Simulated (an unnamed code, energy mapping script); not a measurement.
## Spin model of EuO in the rock-salt structure from collinear orders

How strongly do the moments of EuO in the rock-salt structure couple under PBEsol? The plan is to run several orders and fit a Heisenberg model.

Method: PBEsol; plane waves, collinear spin, no spin–orbit coupling, in the unnamed code.

**Measured values to reproduce.**

“Epitaxy, stoichiometry, and magnetic properties of Gd-doped EuO films on YSZ (001)” (2009, arxiv:0903.1632) quotes from earlier work for EuO, rock salt (literature value, 300 K): lattice constant a (cubic lattice constant) 5.144 Å [Literature value at room temperature, quoted for substrate matching].

“Growth of EuO single crystals at reduced temperatures” (2016, arxiv:1611.07465) quotes from earlier work for EuO, rock salt (undoped EuO, earlier literature): ordering temperature (Curie temperature of pristine EuO) 69 K [literature value quoted for comparison].

Most raw output is cut from this account.

In doubt: warnings of the run leave room for a lower electronic state (steps 3, 5, 7, 9, 11), so energies may not be the lowest and differences between runs may mislead.

### Step 1. Set-up

The structure is cubic, space group Fm-3m (No. 225). Conventional cell: a = 5.180 Å, b = 5.180 Å, c = 5.180 Å, α = 90.00°, β = 90.00°, γ = 90.00°. Nearest to Eu lie 6 O at 2.59 Å. O has 6 Eu at 2.59 Å nearest. rocksalt prototype, lattice guessed from radii. Farther neighbours and most contacts between anions are not listed.

As a file:

```cif
data_structure
_symmetry_space_group_name_H-M 'Fm-3m'
_symmetry_Int_Tables_number 225
_cell_length_a 5.1798
_cell_length_b 5.1798
_cell_length_c 5.1798
_cell_angle_alpha 90.000
_cell_angle_beta 90.000
_cell_angle_gamma 90.000
_cell_volume 138.98
loop_
_atom_site_label
_atom_site_type_symbol
_atom_site_symmetry_multiplicity
_atom_site_Wyckoff_symbol
_atom_site_fract_x
_atom_site_fract_y
_atom_site_fract_z
_atom_site_occupancy
Eu1 Eu 4 a 0.00000 0.00000 0.00000 1
O1 O 4 b 0.50000 0.00000 0.00000 1
```

This cell was built for the study (rocksalt prototype, lattice guessed from radii), not taken from an experiment; the compound need not form in this structure.

The cell was relaxed beforehand in the unnamed code under PBE with U = 6 eV on Eu f, ortho-atomic projectors, from parallel moments.

No correction acts on the open shell here, which makes this the cheap baseline.

### Step 2. Run 1 (parallel; cell A, 4 atoms)

Each cell gets its own parallel run on the same mesh, so that most of the mesh error cancels in the differences.

input.yaml reads:

```yaml
crystal:
  lattice:
    - [0.0, -2.58989784, -2.58989784]
    - [0.0, 2.58989784, -2.58989784]
    - [5.17979568, 0.0, 0.0]
  atoms:
    - { symbol: Eu, position: [0.5, 0.5, 0.5], spin: 7.0 }
    - { symbol: Eu, position: [0.0, 0.0, 0.0], spin: 7.0 }
    - { symbol: O, position: [0.5, 0.5, 0.0] }
    - { symbol: O, position: [0.0, 0.0, 0.5] }
magnetization:
  spin_polarized: true
kpoints:
  mp_grid: { grid: [7, 7, 5] }
hamiltonian:
  xc: pbesol
scf:
  occupations: { method: fermi_dirac, width: 0.05 }
output:
  eigenvalues: true
```

The run is started by

```
> dft run input.yaml --threads 4 --pin off --max-ram 8192MiB --backend cpu --events-out ev --progress --plain --runs-dir out
```

The job ended after 13 s (4 threads of Arm Neoverse N1, shared host; peak memory 0.46 GiB).

Spin moment in the sphere by atom:

```csv
atom,spin moment in the sphere (μB)
Eu1,6.62
Eu2,6.62
O3,-0.08
O4,-0.08
```

The run ends ferromagnetic.

### Step 3. Compensated +− start in cell A (4 atoms)

This order reverses 8 of the 12 neighbours at 3.66 Å, 0 of the 6 neighbours at 5.18 Å and 16 of the 24 neighbours at 6.34 Å, counted for an average magnetic atom.

input.yaml, as its differences from that of step 2:

```diff
@@ -7,3 +7,3 @@
     - { symbol: Eu, position: [0.5, 0.5, 0.5], spin: 7.0 }
-    - { symbol: Eu, position: [0.0, 0.0, 0.0], spin: 7.0 }
+    - { symbol: Eu, position: [0.0, 0.0, 0.0], spin: -7.0 }
     - { symbol: O, position: [0.5, 0.5, 0.0] }
```

Elapsed: 16 s, on 4 threads; peak memory 0.48 GiB.

Spin moment in the sphere by atom:

| atom | spin moment in the sphere (μB) |
| --- | --- |
| Eu1 | 6.56 |
| Eu2 | -6.56 |
| O3 | 0.03 |
| O4 | -0.03 |

The run ends antiferromagnetic, 42.62 meV a magnetic atom above the parallel order of its cell (energies taken at zero occupation width, not the printed F).

### Step 4. Order 3: parallel, cell B of 4 atoms

The parallel order again, as the reference for this cell.

This run holds the same structure in another cell (c 5.180 → 6.344 Å, α 90.0 → 73.2°, β 90.0 → 73.2°, γ 90.0 → 60.0°).

input.yaml, the sections that differ from step 3:

```yaml
crystal:
  lattice:
    - [0.0, -2.58989784, -2.58989784]
    - [-2.58989784, 0.0, -2.58989784]
    - [2.58989784, 2.58989784, -5.17979568]
  atoms:
    - { symbol: Eu, position: [0.5, 0.5, 0.5], spin: 7.0 }
    - { symbol: Eu, position: [0.0, 0.0, 0.0], spin: 7.0 }
    - { symbol: O, position: [0.75, 0.75, 0.75] }
    - { symbol: O, position: [0.25, 0.25, 0.25] }
kpoints:
  mp_grid: { grid: [8, 8, 8] }
# magnetization, hamiltonian, scf, output: as in step 3
```

The job ended after 26 s (4 threads; peak memory 0.56 GiB; 68 s of CPU time).

The run ends ferromagnetic. For each magnetic atom its energy differs from the parallel run of the first cell by 0.11 meV, an error that one common reference would have brought in.

### Step 5. Order 4: compensated +−, cell B of 4 atoms

This order reverses 6 of the 12 neighbours at 3.66 Å, 6 of the 6 neighbours at 5.18 Å and 12 of the 24 neighbours at 6.34 Å, counted for an average magnetic atom.

input.yaml, as its differences from that of step 4:

```diff
@@ -7,3 +7,3 @@
     - { symbol: Eu, position: [0.5, 0.5, 0.5], spin: 7.0 }
-    - { symbol: Eu, position: [0.0, 0.0, 0.0], spin: 7.0 }
+    - { symbol: Eu, position: [0.0, 0.0, 0.0], spin: -7.0 }
     - { symbol: O, position: [0.75, 0.75, 0.75] }
```

It took 35 s on 4 threads; peak memory 0.58 GiB; 83 s of CPU time.

The run ends antiferromagnetic, 47.56 meV a magnetic atom above the parallel order of its cell (energies taken at zero occupation width, not the printed F).

### Step 6. Run 5 (parallel; cell C, 6 atoms)

input.yaml reads:

```yaml
crystal:
  lattice:
    - [0.0, 2.58989784, 2.58989784]
    - [0.0, 2.58989784, -2.58989784]
    - [-7.76969352, -2.58989784, 0.0]
  atoms:
    - { symbol: Eu, position: [0.0, 0.0, 0.0], spin: 7.0 }
    - { symbol: Eu, position: [0.333333333, 0.333333333, 0.666666667], spin: 7.0 }
    - { symbol: Eu, position: [0.666666667, 0.666666667, 0.333333333], spin: 7.0 }
    - { symbol: O, position: [0.833333333, 0.833333333, 0.666666667] }
    - { symbol: O, position: [0.166666667, 0.166666667, 0.333333333] }
    - { symbol: O, position: [0.5, 0.5, 0.0] }
magnetization:
  spin_polarized: true
kpoints:
  mp_grid: { grid: [7, 7, 7] }
hamiltonian:
  xc: pbesol
scf:
  occupations: { method: fermi_dirac, width: 0.05 }
output:
  eigenvalues: true
```

Wall time 59 s (4 threads); peak memory 0.67 GiB; 2.1 min of CPU time.

The run ends ferromagnetic. For each magnetic atom its energy differs from the parallel run of the first cell by 0.17 meV, an error that one common reference would have brought in.

### Step 7. Order 6: uncompensated ++−, cell C of 6 atoms

This order reverses 5.33 of the 12 neighbours at 3.66 Å, 1.33 of the 6 neighbours at 5.18 Å and 16 of the 24 neighbours at 6.34 Å, counted for an average magnetic atom.

input.yaml, as its differences from that of step 6:

```diff
@@ -8,3 +8,3 @@
     - { symbol: Eu, position: [0.333333333, 0.333333333, 0.666666667], spin: 7.0 }
-    - { symbol: Eu, position: [0.666666667, 0.666666667, 0.333333333], spin: 7.0 }
+    - { symbol: Eu, position: [0.666666667, 0.666666667, 0.333333333], spin: -7.0 }
     - { symbol: O, position: [0.833333333, 0.833333333, 0.666666667] }
```

It took 60 s on 4 threads; peak memory 0.69 GiB.

The run ends ferrimagnetic, 30.02 meV a magnetic atom above the parallel order of its cell (energies taken at zero occupation width, not the printed F).

### Step 8. Order 7: parallel, cell D of 6 atoms

A new cell needs its own zero of energy.

This run holds the same structure in another cell (c 8.190 → 8.972 Å, α 102.9 → 90.0°, β 102.9 → 90.0°, γ 90.0 → 120.0°).

input.yaml reads:

```yaml
crystal:
  lattice:
    - [0.0, 2.58989784, 2.58989784]
    - [-2.58989784, 0.0, -2.58989784]
    - [-5.17979568, -5.17979568, 5.17979568]
  atoms:
    - { symbol: Eu, position: [0.0, 0.0, 0.0], spin: 7.0 }
    - { symbol: Eu, position: [0.333333333, 0.666666667, 0.666666667], spin: 7.0 }
    - { symbol: Eu, position: [0.666666667, 0.333333333, 0.333333333], spin: 7.0 }
    - { symbol: O, position: [0.666666667, 0.333333333, 0.833333333] }
    - { symbol: O, position: [0.0, 0.0, 0.5] }
    - { symbol: O, position: [0.333333333, 0.666666667, 0.166666667] }
magnetization:
  spin_polarized: true
kpoints:
  mp_grid: { grid: [8, 8, 3] }
hamiltonian:
  xc: pbesol
scf:
  occupations: { method: fermi_dirac, width: 0.05 }
output:
  eigenvalues: true
```

The job ended after 37 s (4 threads; peak memory 0.59 GiB; 74 s of CPU time).

The run ends ferromagnetic. For each magnetic atom its energy differs from the parallel run of the first cell by 0.34 meV, an error that one common reference would have brought in.

### Step 9. Run 8 (uncompensated ++−; cell D, 6 atoms)

This order reverses 4 of the 12 neighbours at 3.66 Å, 4 of the 6 neighbours at 5.18 Å and 12 of the 24 neighbours at 6.34 Å, counted for an average magnetic atom.

input.yaml, as its differences from that of step 8:

```diff
@@ -8,3 +8,3 @@
     - { symbol: Eu, position: [0.333333333, 0.666666667, 0.666666667], spin: 7.0 }
-    - { symbol: Eu, position: [0.666666667, 0.333333333, 0.333333333], spin: 7.0 }
+    - { symbol: Eu, position: [0.666666667, 0.333333333, 0.333333333], spin: -7.0 }
     - { symbol: O, position: [0.666666667, 0.333333333, 0.833333333] }
```

It took 61 s on 4 threads; peak memory 0.62 GiB.

The run ends ferrimagnetic, 29.27 meV a magnetic atom above the parallel order of its cell (energies taken at zero occupation width, not the printed F).

### Step 10. Parallel start in cell E (6 atoms)

This run holds the same structure in another cell (b 3.663 → 5.180 Å, c 8.972 → 6.344 Å, α 90.0 → 114.1°, β 90.0 → 106.8°, γ 120.0 → 90.0°).

input.yaml reads:

```yaml
crystal:
  lattice:
    - [0.0, -2.58989784, -2.58989784]
    - [-5.17979568, 0.0, 0.0]
    - [2.58989784, 5.17979568, -2.58989784]
  atoms:
    - { symbol: Eu, position: [0.666666667, 0.666666667, 0.333333333], spin: 7.0 }
    - { symbol: Eu, position: [0.333333333, 0.333333333, 0.666666667], spin: 7.0 }
    - { symbol: Eu, position: [0.0, 0.0, 0.0], spin: 7.0 }
    - { symbol: O, position: [0.666666667, 0.166666667, 0.333333333] }
    - { symbol: O, position: [0.333333333, 0.833333333, 0.666666667] }
    - { symbol: O, position: [0.0, 0.5, 0.0] }
magnetization:
  spin_polarized: true
kpoints:
  mp_grid: { grid: [7, 7, 7] }
hamiltonian:
  xc: pbesol
scf:
  occupations: { method: fermi_dirac, width: 0.05 }
output:
  eigenvalues: true
```

It took 93 s on 4 threads; peak memory 0.8 GiB.

The run ends ferromagnetic. For each magnetic atom its energy differs from the parallel run of the first cell by 0.17 meV, an error that one common reference would have brought in.

### Step 11. Run 10 (uncompensated ++−; cell E, 6 atoms)

This order reverses 6.67 of the 12 neighbours at 3.66 Å, 2.67 of the 6 neighbours at 5.18 Å and 8 of the 24 neighbours at 6.34 Å, counted for an average magnetic atom.

input.yaml, as its differences from that of step 10:

```diff
@@ -8,3 +8,3 @@
     - { symbol: Eu, position: [0.333333333, 0.333333333, 0.666666667], spin: 7.0 }
-    - { symbol: Eu, position: [0.0, 0.0, 0.0], spin: 7.0 }
+    - { symbol: Eu, position: [0.0, 0.0, 0.0], spin: -7.0 }
     - { symbol: O, position: [0.666666667, 0.166666667, 0.333333333] }
```

Wall time 1.8 min (4 threads); peak memory 0.82 GiB.

The run ends ferrimagnetic, 45.20 meV a magnetic atom above the parallel order of its cell (energies taken at zero occupation width, not the printed F).

### Step 12. Mapping onto a Heisenberg model

Each energy difference is a sum of couplings weighted by the pairs that the order reverses. A few near shells are fitted to the differences by least squares. Energies are those extrapolated to zero occupation width, not the free energies F.

The orders that converged (zero: parallel moments in the same cell):

| order | atoms | energy (meV a magnetic atom) | moments (μB) | moments kept as typed | opposed neighbours at 3.66, 5.18, 6.34 Å |
| --- | --- | --- | --- | --- | --- |
| parallel in cell A | 4 | 0.00 | 6.62 | yes | 0, 0, 0 |
| compensated +− in cell A | 4 | 42.62 | 6.56 | yes | 8, 0, 16 |
| parallel in cell B | 4 | 0.00 | 6.62 | yes | 0, 0, 0 |
| compensated +− in cell B | 4 | 47.56 | 6.56 | yes | 6, 6, 12 |
| parallel in cell C | 6 | 0.00 | 6.62 | yes | 0, 0, 0 |
| uncompensated ++− in cell C | 6 | 30.02 | 6.56 to 6.58 | yes | 5.33, 1.33, 16 |
| parallel in cell D | 6 | 0.00 | 6.62 | yes | 0, 0, 0 |
| uncompensated ++− in cell D | 6 | 29.27 | 6.56 to 6.58 | yes | 4, 4, 12 |
| parallel in cell E | 6 | 0.00 | 6.62 | yes | 0, 0, 0 |
| uncompensated ++− in cell E | 6 | 45.20 | 6.54 to 6.58 | yes | 6.67, 2.67, 8 |

The Heisenberg fit (each pair counts twice, positive J is ferromagnetic):

```csv
pair,distance (Å),neighbours,J (meV)
Eu–Eu,3.66,12,3.15
Eu–Eu,5.18,6,1.26
Eu–Eu,6.34,24,-0.235
Eu–Eu,7.33,12,0.0200
```

Adding the shell at 8.19 Å gives 3.2, 1.3, -0.23, 0.0087 and -0.043 meV and a mean-field temperature of 308 K, an exact solve that tests nothing.

In mean field these couplings order at 309 K, at q = 0 (the pattern repeats with the chemical cell).

### Step 13. Finite temperature

Mean field ignores fluctuations and overstates the ordering temperature, so the model is also sampled. The heat capacity peaks where order sets in.

Classical unit spins with these couplings on 8×8×8 copies of a cell that holds the lowest order (512 spins), heat-bath sweeps, cooled from random directions, 831 sweeps to settle and 2493 measured at each temperature, averaged over 4 runs.

```
T (K)  order along the lowest pattern  net moment  heat capacity (k_B a spin)
 37.1                            0.95        0.95                        1.08
 63.4                            0.91        0.91                        1.08
  103                            0.84        0.84                        1.14
  129                            0.80        0.80                        1.27
  156                            0.74        0.74                        1.40
  195                            0.62        0.62                        1.78
  221                            0.51        0.51                        2.05
  235                            0.43        0.43                        2.12
  248                            0.32        0.32                        2.02
  274                            0.17        0.17                        0.80
  314                            0.11        0.11                        0.37
  340                            0.09        0.09                        0.27
```

The smoothed heat capacity peaks at 230 K.

### Step 14. Against another level

The first set of orders, under PBE+U (6 eV), took 27 min of CPU time summed over its finished orders (seed run apart), these 17 min.

```csv
quantity,this set,first set
"J at 3.66 Å, meV",3.15,1.19
"J at 5.18 Å, meV",1.26,0.336
"J at 6.34 Å, meV",-0.235,0.00521
"J at 7.33 Å, meV",0.0200,0.0116
"ordering temperature, mean field, K",309,128
"heat-capacity peak, Monte Carlo, K",230,100
```

The coupling that led in the first set goes from 1.19 to 3.15 meV.

### Step 15. Outcome

```yaml
lowest_order_tried: parallel
largest_fitted_value_eu_eu_at_3p66_a: 3.15 meV
ordering_temperature_mean_field: 309 K
heat_capacity_peak_monte_carlo: 230 K
```

In words: Of the orders tried, EuO in the rock-salt structure prefers parallel moments under PBEsol, and the heat capacity of the fitted model peaks near 230 K (Monte Carlo, classical spins). The coupling at 3.66 Å is 2.6 times that of the first set, at 0.64 times the CPU time. The largest fitted coupling is the Eu–Eu pair at 3.66 Å, ferromagnetic at 3.1 meV, across a ligand at about 90°. The orders also reverse pairs at 8.19 Å, which are not fitted, so the fitted values hold their part too. With 5 differences for 4 couplings the fit misses by 0.53 meV at most, a small part of the spread. In the fitted orders moments change by up to 1.2 % against the parallel run of the same cell, so their size stays put. Every order is gapless on its mesh at this level. In a metal exchange reaches farther, and a short model of fixed moments is less apt; where the compound is in fact an insulator, these couplings come from a wrongly metallic state. Monte Carlo puts the peak at 0.75 of the mean-field temperature, since mean field leaves out fluctuations. In tests on simple cubic and body-centred models such peaks lay 5 to 6 % under the bulk value. The cell was built from a prototype and relaxed; a distortion that needs a larger cell, or another structure that the compound may prefer, is not captured.

Calculation against experiment:

| quantity | measured | PBE (U 6 eV) | PBEsol, Monte Carlo |
| --- | --- | --- | --- |
| lattice constant a (Å) | 5.144 | 5.180 (+0.7 %) | - |
| ordering temperature (spin model) (K) | 69 | - | 230 (+234.1 %) |

Measured values from arxiv:0903.1632 (2009) and arxiv:1611.07465 (2016).

Verdict: The lattice constant a is off by +0.7 %. The ordering temperature is off by +234.1 %. For lattice constants the calculation has a static lattice, without zero-point motion or thermal expansion (measured at up to 300 K).

[Logs and program files are shortened in this print: banners, set-up blocks, solver, clock and traceback lines can be left out without a mark of their own.]

[Logs are printed without paths, hosts, clocks, repeated set-up lines and the standing remarks that a program may print on its own settings, such as how far it seeks lower states.]

[Hosts, paths, dates, database ids (printed as entryN), source tags and the programs' standing remarks are cut or masked in the printed files.]

[Where a cell is said to come from a database of computed structures, the database is the Materials Project.]
